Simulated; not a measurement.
# BP (F-43m): optical mode 2 T2, moving along [001] against strain, fitted and tested on a withheld row

System: BP (F-43m), 1 B and 1 P in the cell. From the study “BP (F-43m): modes against uniaxial strain along [110]”.

Method: DFT LDA, scalar-relativistic, plane waves, PAW; PAW set soft_1. Settings shared by all rows: cutoff 420 eV. These are harmonic frequencies at zero temperature: anharmonic shifts, linewidths and thermal expansion are left out. The PAW files were made for PBE; the program adapts parts of them to the functional of the run, but their partial waves stay those of PBE, an approximation that was not tested in this session. Only the zone centre was solved, so an instability at another wavevector cannot show here.

Without the LO-TO term; optical modes are counted from below at rest and tracked from member to member by their patterns, and modes that stay within 0.3 cm⁻¹ of each other stand once; labels, where given, are those at rest; the edges not held and the atoms are relaxed in each cell.

The table, with one value held back:

| strain (%) | optical mode 2 T2, moving along [001] (cm⁻¹) |
| --- | --- |
| -4 | 846.45 |
| -3 | 839.78 |
| -2 | ? |
| -1 | 827.00 |
| 0 | 820.90 |
| 1 | 815.00 |
| 2 | 809.32 |
| 3 | 803.84 |
| 4 | 798.54 |

Q: What optical mode 2 T2, moving along [001] should the row at strain = -2 % hold? Fit a suitable law to the other rows.

**Law.** A mode that keeps its pattern shifts smoothly with strain, linearly at first; a cubic holds the slope and its change. In symbols, ω = c0 + c1 x + c2 x² + c3 x³, x in %, with optical mode 2 T2, moving along [001] in cm⁻¹.

**Fit.** Least squares on 8 rows gives c0 = 820.903, c1 = -5.9942, c2 = 0.099779 and c3 = 3.5730e-4.

| strain (%) | computed | fit | computed − fit |
| --- | --- | --- | --- |
| -4 | 846.45 | 846.453 | -0.003 |
| -3 | 839.78 | 839.774 | 0.006 |
| -1 | 827.00 | 826.997 | 0.003 |
| 0 | 820.90 | 820.903 | -0.003 |
| 1 | 815.00 | 815.009 | -0.009 |
| 2 | 809.32 | 809.317 | 0.003 |
| 3 | 803.84 | 803.828 | 0.012 |
| 4 | 798.54 | 798.546 | -0.006 |

At zero strain the mode shifts by -5.99 cm⁻¹, or -0.73 %, for each percent of strain.

**Prediction.** At strain = -2 % the law predicts 833.288 cm⁻¹. The computed value is 833.31 cm⁻¹, 0.022 above the prediction (under 0.1 % of it). The row lies between fitted rows, so this is an interpolation. The miss is 3.5 times the rms residual of the fit, 0.006.

Measured cost of this study's runs, whether or not they are used above (LDA, BP, 2 atoms, cutoff 420 eV), all on 4 threads of Arm Neoverse V2, shared host:

| run | k-mesh | runs | wall time |
| --- | --- | --- | --- |
| cell relaxation | 10×10×10 | 1 | 1.9 s |
| cell relaxation | 12×12×12 | 9 | 1.8 to 9.2 s each |
| DFPT phonons | 12×12×12 | 9 | 7.6 to 8.8 s each |

[Hosts, paths, dates, database ids (printed as entryN), source tags and the programs' standing remarks are cut or masked in the printed files.]
